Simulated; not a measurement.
## The antisite Al_P in AlPO4 (P3_121) at charge 0

Aim: the structure, spin and electronic states of Al_P in AlPO4 (P3_121) with charge 0. The model is a cell of 72 host atoms with 1 P taken out and 1 Al put in.

Calculated with an electronic-structure code; plane-wave PAW DFT, PBEsol; relaxation and single points of a defect supercell.

**1. Set-up**

The cell holds 72 atoms: 13 Al, 11 P and 48 O. Its edges and angles: a = 9.958 Å, b = 9.958 Å, c = 11.022 Å, α = 90.0°, β = 90.0°, γ = 120.0°. It derives from AlPO4 (space group P3_121). Nearest the centre at fractional (0.266, 0.266, 0.500): Al6 at 0.00 Å, O10 at 1.54 Å, O8 at 1.54 Å, O13 at 1.54 Å, O18 at 1.54 Å, Al1 at 3.11 Å, Al2 at 3.11 Å, Al38 at 3.11 Å.

Screening for the image-charge correction: ε∞ = (2.41, 2.41, 2.45), ε0 = 4.71, from a response run on this crystal (DFPT, PBEsol) at that run's own cell.

The cell's shortest repeat is 10.0 Å.

The total moment is held at 2 μB.

**2. Geometry, PBEsol**

Random displacements of about 0.05 Å break the site symmetry at the start, so that the relaxation can reach a distorted minimum if there is one. Forces are taken at one point at (¼, ¼, ¼). The moment is locked at 2 μB to get this spin state; other moments, where tried, are runs of their own.

The input, q0_M2.relax/input.yaml:

```yaml
crystal:
  lattice:
    - [9.957685, 6.0e-08, 0.0]
    - [-4.97884255, 8.62360814, 0.0]
    - [0.0, 0.0, 11.02217119]
  atoms:
    - { symbol: Al, position: [0.23358586, 0.0, 0.33333333] }
    - { symbol: Al, position: [0.0, 0.23358586, 0.66666667] }
    - { symbol: Al, position: [0.26641414, 0.26641414, 0.0] }
    - { symbol: P, position: [0.23366027, 0.0, 0.83333333] }
    - { symbol: P, position: [0.0, 0.23366027, 0.16666667] }
    - { symbol: Al, position: [0.26633973, 0.26633973, 0.5] }
    - { symbol: O, position: [0.12864731, 0.20722959, 0.11620082] }
    - { symbol: O, position: [0.29277041, 0.42141772, 0.44953416] }
    - { symbol: O, position: [0.07858228, 0.37135269, 0.78286749] }
    - { symbol: O, position: [0.42141772, 0.29277041, 0.55046584] }
    - { symbol: O, position: [0.37135269, 0.07858228, 0.21713251] }
    - { symbol: O, position: [0.20722959, 0.12864731, 0.88379918] }
    - { symbol: O, position: [0.20768201, 0.14553231, 0.3975139] }
    - { symbol: O, position: [0.35446769, 0.0621497, 0.73084723] }
    - { symbol: O, position: [0.4378503, 0.29231799, 0.06418056] }
    - { symbol: O, position: [0.0621497, 0.35446769, 0.26915277] }
    - { symbol: O, position: [0.29231799, 0.4378503, 0.93581944] }
    - { symbol: O, position: [0.14553231, 0.20768201, 0.6024861] }
    - { symbol: Al, position: [0.23358586, 0.5, 0.33333333] }
    - { symbol: Al, position: [0.0, 0.73358586, 0.66666667] }
    - { symbol: Al, position: [0.26641414, 0.76641414, 0.0] }
    - { symbol: P, position: [0.23366027, 0.5, 0.83333333] }
    - { symbol: P, position: [0.0, 0.73366027, 0.16666667] }
    - { symbol: P, position: [0.26633973, 0.76633973, 0.5] }
    - { symbol: O, position: [0.12864731, 0.70722959, 0.11620082] }
    - { symbol: O, position: [0.29277041, 0.92141772, 0.44953416] }
    - { symbol: O, position: [0.07858228, 0.87135269, 0.78286749] }
    - { symbol: O, position: [0.42141772, 0.79277041, 0.55046584] }
    - { symbol: O, position: [0.37135269, 0.57858228, 0.21713251] }
    - { symbol: O, position: [0.20722959, 0.62864731, 0.88379918] }
    - { symbol: O, position: [0.20768201, 0.64553231, 0.3975139] }
    - { symbol: O, position: [0.35446769, 0.5621497, 0.73084723] }
    - { symbol: O, position: [0.4378503, 0.79231799, 0.06418056] }
    - { symbol: O, position: [0.0621497, 0.85446769, 0.26915277] }
    - { symbol: O, position: [0.29231799, 0.9378503, 0.93581944] }
    - { symbol: O, position: [0.14553231, 0.70768201, 0.6024861] }
    - { symbol: Al, position: [0.73358586, 0.0, 0.33333333] }
    - { symbol: Al, position: [0.5, 0.23358586, 0.66666667] }
    - { symbol: Al, position: [0.76641414, 0.26641414, 0.0] }
    - { symbol: P, position: [0.73366027, 0.0, 0.83333333] }
    - { symbol: P, position: [0.5, 0.23366027, 0.16666667] }
    - { symbol: P, position: [0.76633973, 0.26633973, 0.5] }
    - { symbol: O, position: [0.62864731, 0.20722959, 0.11620082] }
    - { symbol: O, position: [0.79277041, 0.42141772, 0.44953416] }
    - { symbol: O, position: [0.57858228, 0.37135269, 0.78286749] }
    - { symbol: O, position: [0.92141772, 0.29277041, 0.55046584] }
    - { symbol: O, position: [0.87135269, 0.07858228, 0.21713251] }
    - { symbol: O, position: [0.70722959, 0.12864731, 0.88379918] }
    - { symbol: O, position: [0.70768201, 0.14553231, 0.3975139] }
    - { symbol: O, position: [0.85446769, 0.0621497, 0.73084723] }
    - { symbol: O, position: [0.9378503, 0.29231799, 0.06418056] }
    - { symbol: O, position: [0.5621497, 0.35446769, 0.26915277] }
    - { symbol: O, position: [0.79231799, 0.4378503, 0.93581944] }
    - { symbol: O, position: [0.64553231, 0.20768201, 0.6024861] }
    - { symbol: Al, position: [0.73358586, 0.5, 0.33333333] }
    - { symbol: Al, position: [0.5, 0.73358586, 0.66666667] }
    - { symbol: Al, position: [0.76641414, 0.76641414, 0.0] }
    - { symbol: P, position: [0.73366027, 0.5, 0.83333333] }
    - { symbol: P, position: [0.5, 0.73366027, 0.16666667] }
    - { symbol: P, position: [0.76633973, 0.76633973, 0.5] }
    - { symbol: O, position: [0.62864731, 0.70722959, 0.11620082] }
    - { symbol: O, position: [0.79277041, 0.92141772, 0.44953416] }
    - { symbol: O, position: [0.57858228, 0.87135269, 0.78286749] }
    - { symbol: O, position: [0.92141772, 0.79277041, 0.55046584] }
    - { symbol: O, position: [0.87135269, 0.57858228, 0.21713251] }
    - { symbol: O, position: [0.70722959, 0.62864731, 0.88379918] }
    - { symbol: O, position: [0.70768201, 0.64553231, 0.3975139] }
    - { symbol: O, position: [0.85446769, 0.5621497, 0.73084723] }
    - { symbol: O, position: [0.9378503, 0.79231799, 0.06418056] }
    - { symbol: O, position: [0.5621497, 0.85446769, 0.26915277] }
    - { symbol: O, position: [0.79231799, 0.9378503, 0.93581944] }
    - { symbol: O, position: [0.64553231, 0.70768201, 0.6024861] }
  host:
    repeats: [2, 2, 1]
    atoms:
      - { symbol: Al, position: [0.46717172, 0.0, 0.33333333] }
      - { symbol: Al, position: [0.0, 0.46717172, 0.66666667] }
      # ... 16 more atoms of the perfect host
basis:
  ecutwfc: 420
  xc_grid: 2
hamiltonian:
  xc: pbesol
kpoints:
  mp_grid: { grid: [1, 1, 1], shift: [0.25, 0.25, 0.25] }
magnetization:
  spin_polarized: true
  initial_magnetization: 2
  spin_locking: { lock_magnetization: hard }
scf:
  occupations: { method: fixed }
  max_iter: 60
output:
  forces: true
  charged_corrections:
    epsilon: [2.41, 2.41, 2.45]
    static_epsilon: 4.71
    defect_position: [0.26634, 0.26634, 0.5]
relax:
  f_tol: 0.02
  max_steps: 80
  random_displacement: { amplitude: 0.05, seed: 2737 }
checkpoint:
  write: "../q0_M2.relax.run"
  compress: false
  write_wavefunctions: true
  write_every: 100000
```

Run with:

```bash
dft run input.yaml --threads 4 --pin off --max-ram 7536MiB --backend cpu --events-out ev --progress --plain --runs-dir out
```

Numbers of over 12 decimals in the logs are rounded to 6 here.

Output:

```text
[... repeated set-up lines and file paths are left out, and long positions are rounded to six places ...]
Engine: dft, aarch64-unknown-linux-gnu
Pseudopotentials: kind: paw
Pseudopotential: Al, paw, valence charge 3, recommended cutoff 420 eV (normal), Al.paw
Pseudopotential: P, paw, valence charge 5, recommended cutoff 420 eV (normal), P.paw
Pseudopotential: O, paw, valence charge 6, recommended cutoff 420 eV (normal), O.paw
Functional definition: PBEsol
  exchange = pbesol_x
  correlation = pbesol_c
Crystal: 72 atoms, lattice volume = 946.487 Å³
Basis set: ecut = 420 eV, 18493 PW (Γ), exchange–correlation on 144×144×150 points (8 copies of the dense FFT grid, shifted against one another)
Bands: 264, of which v1, the nominal top of the filled ones, is band 191 counted from 1 (190 counted from 0)
Symmetry: 1 space group operations
k-points: 1
Non-local potential: Al, projectors of the file, l = 0: 2, l = 1: 2, l = 2: 1
Non-local potential: P, projectors of the file, l = 0: 2, l = 1: 2, l = 2: 2
Non-local potential: O, projectors of the file, l = 0: 2, l = 1: 2, l = 2: 1
PAW form: soft (Blöchl's): semilocal exchange-correlation on the pseudo side does not see the compensation charge
PAW frozen core: Al, regenerated for the run's functional, and the local potential with it (the file was generated under x = pbe(κ = 0.804, μ = 0.219515), c = pbe(β = 0.066725))
PAW frozen core: P, regenerated for the run's functional, and the local potential with it (the file was generated under x = pbe(κ = 0.804, μ = 0.219515), c = pbe(β = 0.066725))
PAW frozen core: O, regenerated for the run's functional, and the local potential with it (the file was generated under x = pbe(κ = 0.804, μ = 0.219515), c = pbe(β = 0.066725))
PAW one-centre angular grid: Al, 110 points (default); XC on 64 Gauss nodes
PAW one-centre angular grid: P, 110 points (default); XC on 64 Gauss nodes
PAW one-centre angular grid: O, 110 points (default); XC on 64 Gauss nodes
Initial density: superposition of atomic densities (chi_scale 0.1, normalization cell, long waves kept (reshape's long-wave potential 0.03 eV rms))
Starting moments: Σ|m| = 2 μB on 72 of 72 sites
Initial wavefunctions: pseudopotential atomic-orbital guess
Functional: x = pbesol(κ = 0.804, μ = 0.123457), c = pbesol(β = 0.046)
SCF iter   1: F=—  HF=-41978.093835 eV  |F-HF|=—  |Δ(HF+E_count)|=         —  Δρ=6.14e-2 (↑6.10e-2 ↓6.14e-2)  dr2=1.40e2  dr2_m=6.16e-1  M=2.000 μB ∫|m|=2.037 μB  β_m=0.30  ethr=3.10e-3  ⟨swp⟩=5.0  Hψ=1822  notcnv=0  defer=136
preconditioner: auto → Resta (q_TF=auto, 2.345 Å⁻¹)  ε∞=2.8  [insulator: Δε(μ)=0.031 eV  Ē_g=17.630 eV  n_scr=212 (ndim 8)  ℏωp=23.6 eV  f_vac=0.010  ε∞_Penn≈2.8]
spin=Collinear: Resta preconditioning applied to the charge; magnetization (m = ρ↑ − ρ↓) channel mixes plain (no charge-response kernel on spin).
SCF iter   2: F=—  HF=-41946.763552 eV  |F-HF|=—  |Δ(HF+E_count)|=    3.13e1  Δρ=3.41e-2 (↑2.85e-2 ↓3.41e-2)  dr2=2.89e1  dr2_m=1.01e0  M=2.000 μB ∫|m|=2.160 μB  β_m=0.38  ethr=3.10e-3  ⟨swp⟩=3.0  Hψ=938  notcnv=0  defer=140
SCF iter   3: F=—  HF=-41940.811876 eV  |F-HF|=—  |Δ(HF+E_count)|=    5.95e0  Δρ=2.36e-2 (↑1.61e-2 ↓2.36e-2)  dr2=1.29e1  dr2_m=4.46e-1  M=2.000 μB ∫|m|=2.120 μB  β_m=0.37  ethr=3.10e-3  ⟨swp⟩=2.5  Hψ=882  notcnv=0  defer=140
SCF iter   4: F=—  HF=-41939.918371 eV  |F-HF|=—  |Δ(HF+E_count)|=   8.94e-1  Δρ=1.56e-2 (↑9.99e-3 ↓1.56e-2)  dr2=3.29e0  dr2_m=3.56e-1  M=2.000 μB ∫|m|=2.148 μB  β_m=0.44  ethr=3.10e-3  ⟨swp⟩=2.5  Hψ=837  notcnv=0  defer=142
SCF iter   5: F=—  HF=-41940.261270 eV  |F-HF|=—  |Δ(HF+E_count)|=   3.43e-1  Δρ=2.17e-2 (↑4.69e-3 ↓2.17e-2)  dr2=7.84e0  dr2_m=8.45e-1  M=2.000 μB ∫|m|=2.178 μB  β_m=0.34  ethr=8.60e-4  ⟨swp⟩=3.0  Hψ=846  notcnv=0  defer=142  recentre
SCF iter   6: F=—  HF=-41939.826252 eV  |F-HF|=—  |Δ(HF+E_count)|=   4.35e-1  Δρ=1.24e-2 (↑2.83e-3 ↓1.24e-2)  dr2=2.07e0  dr2_m=3.05e-1  M=2.000 μB ∫|m|=2.150 μB  β_m=0.30  ethr=8.60e-4  ⟨swp⟩=3.0  Hψ=704  notcnv=0  defer=142
SCF iter   7: F=—  HF=-41939.804345 eV  |F-HF|=—  |Δ(HF+E_count)|=   2.19e-2  Δρ=1.10e-2 (↑1.87e-3 ↓1.10e-2)  dr2=1.44e0  dr2_m=2.56e-1  M=2.000 μB ∫|m|=2.152 μB  β_m=0.23  ethr=5.41e-4  ⟨swp⟩=2.5  Hψ=549  notcnv=0  defer=142
SCF iter   8: F=—  HF=-41939.747608 eV  |F-HF|=—  |Δ(HF+E_count)|=   5.67e-2  Δρ=5.84e-3 (↑1.58e-3 ↓5.84e-3)  dr2=4.07e-1  dr2_m=7.50e-2  M=2.000 μB ∫|m|=2.134 μB  β_m=0.22  ethr=3.77e-4  ⟨swp⟩=3.0  Hψ=397  notcnv=0  defer=142
SCF iter   9: F=—  HF=-41939.752198 eV  |F-HF|=—  |Δ(HF+E_count)|=   4.59e-3  Δρ=8.89e-3 (↑1.24e-3 ↓8.89e-3)  dr2=6.43e-1  dr2_m=1.77e-1  M=2.000 μB ∫|m|=2.141 μB  β_m=0.28  ethr=1.06e-4  ⟨swp⟩=2.0  Hψ=395  notcnv=0  defer=142
SCF iter  10: F=—  HF=-41939.756936 eV  |F-HF|=—  |Δ(HF+E_count)|=   4.74e-3  Δρ=7.47e-3 (↑8.42e-4 ↓7.47e-3)  dr2=4.72e-1  dr2_m=1.24e-1  M=2.000 μB ∫|m|=2.136 μB  β_m=0.64  ethr=1.06e-4  ⟨swp⟩=2.5  Hψ=399  notcnv=0  defer=140
SCF iter  11: F=—  HF=-41939.765085 eV  |F-HF|=—  |Δ(HF+E_count)|=   8.15e-3  Δρ=2.03e-3 (↑3.87e-4 ↓2.03e-3)  dr2=3.31e-2  dr2_m=8.70e-3  M=2.000 μB ∫|m|=2.120 μB  β_m=0.76  ethr=1.06e-4  ⟨swp⟩=2.5  Hψ=544  notcnv=0  defer=142
[...]
SCF iter  27: F=—  HF=-41939.763860 eV  |F-HF|=—  |Δ(HF+E_count)|=   1.74e-7  Δρ=2.34e-5 (↑2.78e-6 ↓2.34e-5)  dr2=6.68e-6  dr2_m=1.09e-6  M=2.000 μB ∫|m|=2.120 μB  β_m=0.64  ethr=2.62e-9  ⟨swp⟩=3.0  Hψ=914  notcnv=0
SCF iter  28: F=-41939.763860 eV  HF=-41939.763860 eV  |F-HF|=6.31e-7  |Δ(HF+E_count)|=   2.38e-7  Δρ=7.71e-6 (↑2.30e-6 ↓7.71e-6)  dr2=7.65e-7  dr2_m=9.87e-8  M=2.000 μB ∫|m|=2.120 μB  ethr=1.75e-9  ⟨swp⟩=3.5  Hψ=1105  notcnv=0
SCF 1 converged in 28 iterations: F = -41939.763860 eV  dr2 = 7.65e-7
  greatest PAW one-centre occupation: 0.880 electrons in one spin orbital (limit 2), on the O atom at site 17 (counted from 0), in its partial waves of l = 0
relax step   1: F+E_penalty+E_count = -41939.76385952 eV  Δ(F+E_penalty+E_count) = +0.000e0 eV  max|allowed force component| = 9.531e0 eV/Å  Δτ_max = 0.0000 Å  (28 SCF iters, dr2 threshold 1.00e-5 eV, accepted)
[...]
relax step   2: F+E_penalty+E_count = -41943.19246285 eV  Δ(F+E_penalty+E_count) = -3.429e0 eV  max|allowed force component| = 4.617e0 eV/Å  Δτ_max = 0.0910 Å  (17 SCF iters, dr2 threshold 1.00e-4 eV, accepted)
relax step   3: F+E_penalty+E_count = -41945.37517572 eV  Δ(F+E_penalty+E_count) = -2.183e0 eV  max|allowed force component| = 4.626e-1 eV/Å  Δτ_max = 0.1823 Å  (13 SCF iters, dr2 threshold 1.00e-4 eV, accepted)
relax step   4: F+E_penalty+E_count = -41945.37311901 eV  Δ(F+E_penalty+E_count) = +2.057e-3 eV  max|allowed force component| = 2.756e-1 eV/Å  Δτ_max = 0.2000 Å  (14 SCF iters, dr2 threshold 1.34e-5 eV, rejected (line search))
relax step   5: F+E_penalty+E_count = -41945.43492141 eV  Δ(F+E_penalty+E_count) = -5.975e-2 eV  max|allowed force component| = 4.363e-2 eV/Å  Δτ_max = 0.1000 Å  (18 SCF iters, accepted)
relax step   6: F+E_penalty+E_count = -41945.43783752 eV  Δ(F+E_penalty+E_count) = -2.916e-3 eV  max|allowed force component| = 2.622e-2 eV/Å  Δτ_max = 0.0223 Å  (12 SCF iters, accepted)
[...]
relax step   7: F+E_penalty+E_count = -41945.43815919 eV  Δ(F+E_penalty+E_count) = -3.217e-4 eV  max|allowed force component| = 8.260e-3 eV/Å  Δτ_max = 0.0059 Å  (11 SCF iters, accepted)
NSCF: frozen V_eff on 1 k-points
the band table was solved once a step of the walk had ended and its energy, with any forces and stress, was formed, with the checks that follow a solve (2802 applications of the Hamiltonian). They found nothing against the state; [...]
SCF converged after 11 iterations
Stability checked in part: among states of this total moment the steps that led to this state did not find it unstable. No probe was made; neither looks for a lower state of another moment (fixed_total_moment; see scf.lower_state_search)
Magnetization: 2.0000 μB (192.0000 up, 190.0000 down)
Absolute magnetization: 2.1470 μB (∫|ρ↑−ρ↓|, with the PAW one-centre terms)
Spin contamination: 0.0056 ħ² per cell (⟨S²⟩ above its minimum at these occupations)
Per-site moments (μB) at R_I (Å): [(-0.000689927, 0.717396), (-0.000672211, 0.717252), (-9.925476820390986e-6, 0.719916), [... 69 left out ...]
Free energy (F): -41945.438159 eV
Harris-Foulkes:  -41945.438159 eV  (|F-HF|=2.63e-9)
Internal energy: -41945.438159 eV  (E = F + TS)
E sigma→0 (E₀):  -41945.438159 eV
Fermi energy:    2.150370 (↑ 1.891010, ↓ 2.150370) eV
--- Per-component energies (eV) ---
  E_band       = -1859.725328
  E_kinetic    = 9709.174784
  E_local      = -24642.427321  (includes V_loc(G=0)·N_el)
  E_nonlocal   = 2793.434697
  E_hartree    = 8869.971912
  E_xc         = -4706.996259
  E_vxc        = -5566.627232  (∫ρ·V_xc dr)
  E_paw        = -19360.726745  (= ΣΔE_a)
  E_vpaw       = -1893.345562  (= ΣTr[D̂ρ^β])
  E_aug_tail   = 0.121035  (compensation charges beyond the density's cutoff)
  E_ewald      = -14610.439946
  E_core_change = 2.449684  (= ΣΔE_core)
  E_smearing   = -0.000000  (= −TS)
  E_closure    = -0.000000  (closes the sum)
  Σ components = -41945.438159   (vs F -41945.438159, Δ=0.00e0)
--- Forces (eV/Å), atoms counted from 1 ---
  atom   1  Al    -0.00326266     0.00391260     0.00055783
  atom   2  Al     0.00045649     0.00055309     0.00450412
  [... 3 atoms left out ...]
  atom   6  Al     0.00826040    -0.00416105    -0.00069551
  [... 1 atom left out ...]
  atom   8  O     -0.00398479     0.00346342     0.00080878
  [... 1 atom left out ...]
  atom  10  O      0.00149893    -0.00442316     0.00218342
  [... 2 atoms left out ...]
  atom  13  O      0.00161002    -0.00241967    -0.00015100
  [... 4 atoms left out ...]
  atom  18  O     -0.00326823    -0.00038138    -0.00387857
  atom  19  Al     0.00049122     0.00024533    -0.00458419
  [... 18 atoms left out ...]
  atom  38  Al    -0.00209530     0.00570515    -0.00540835
  [... 7 atoms left out ...]
  atom  46  O      0.00282808    -0.00125958    -0.00073098
  [... 26 atoms left out ...]
  max |Σ_I F_I| component: 1.45e-5 eV/Å
--- Band table (eV) ---
  k-point 0 ↑: bands = ["-18.1742", "-18.1224", "-18.1079", "-18.0737", [... 256 left out ...] "13.4392", "13.5011", "13.5282", "13.5808"]
  k-point 0 ↓: bands = ["-18.1663", "-18.1132", "-18.0990", "-18.0659", [... 256 left out ...] "13.4578", "13.5118", "13.5514", "13.6002"]
--- Relaxed structure (7 steps of the walk, 6 accepted, 0 SCFs on fresh bases) ---
  F+E_penalty+E_count = -41945.43815919 eV   max|allowed force component| = 8.260e-3 eV/Å
  atoms:
    - { symbol: Al, position: [0.227733, -0.002413, 0.330461] }
    - { symbol: Al, position: [-0.002835, 0.227973, 0.669086] }
    [... 3 atoms left out ...]
    - { symbol: Al, position: [0.281191, 0.281439, 0.499672] }
    [... 1 atom left out ...]
    - { symbol: O, position: [0.300984, 0.455353, 0.451920] }
    [... 1 atom left out ...]
    - { symbol: O, position: [0.454812, 0.300765, 0.547608] }
    [... 2 atoms left out ...]
    - { symbol: O, position: [0.195668, 0.142849, 0.385537] }
    [... 4 atoms left out ...]
    - { symbol: O, position: [0.142516, 0.196291, 0.613721] }
    - { symbol: Al, position: [0.232680, 0.514343, 0.330438] }
    [... 18 atoms left out ...]
    - { symbol: Al, position: [0.514010, 0.232854, 0.669205] }
    [... 7 atoms left out ...]
    - { symbol: O, position: [0.931099, 0.292586, 0.546656] }
    [... 26 atoms left out ...]
```

Run time: 4.1 min. Hardware: 4 threads of Arm Neoverse V1, shared host; peak memory 2.8 GiB.

Step by step:

| step | energy less that of the first step (eV) | largest force component (eV/Å) |
| --- | --- | --- |
| 1 | 0.0000 | 9.5307 |
| 2 | -3.4286 | 4.6169 |
| 3 | -5.6113 | 0.4626 |
| 4 | -5.6093 | 0.2756 |
| 5 | -5.6711 | 0.0436 |
| 6 | -5.6740 | 0.0262 |
| 7 | -5.6743 | 0.0083 |

Relaxation step 4 was tried and not accepted.

The atoms that moved most (Å, from the sites as typed, ahead of the random displacement, the mean shift of all atoms taken out):

| atom | dx | dy | dz | length |
| --- | --- | --- | --- | --- |
| O8 | -0.088 | 0.286 | 0.029 | 0.301 |
| O10 | 0.292 | 0.062 | -0.029 | 0.300 |
| O54 | 0.167 | -0.049 | 0.080 | 0.191 |
| O31 | -0.126 | 0.119 | -0.078 | 0.190 |
| O13 | -0.107 | -0.030 | -0.130 | 0.171 |
| O18 | 0.026 | -0.105 | 0.126 | 0.166 |
| Al38 | 0.142 | -0.013 | 0.030 | 0.146 |
| Al19 | -0.081 | 0.117 | -0.030 | 0.146 |

The largest force component ends at 0.0083 eV/Å, within the tolerance of 0.02 eV/Å. The energy fell by 5.67 eV, counted from the randomly displaced start.

Neighbours of Al6 at the end:

| atom | distance (Å) |
| --- | --- |
| O10 | 1.724 |
| O8 | 1.724 |
| O18 | 1.742 |
| O13 | 1.743 |
| Al19 | 3.196 |
| Al38 | 3.197 |
| Al1 | 3.201 |
| Al2 | 3.204 |

(Continued in part 2 of 2.)

[Logs are printed without paths, hosts, clocks, repeated set-up lines and the standing remarks that a program may print on its own settings, such as how far it seeks lower states.]

[Hosts, paths, dates, database ids (printed as entryN), source tags and the programs' standing remarks are cut or masked in the printed files.]

[A defect's name tells the site on which it was built; relaxed atoms can leave that site.]

[For some hosts the program warned that the k-mesh of the response run may be too coarse for force constants and the static dielectric constant; such warnings are not shown here.]
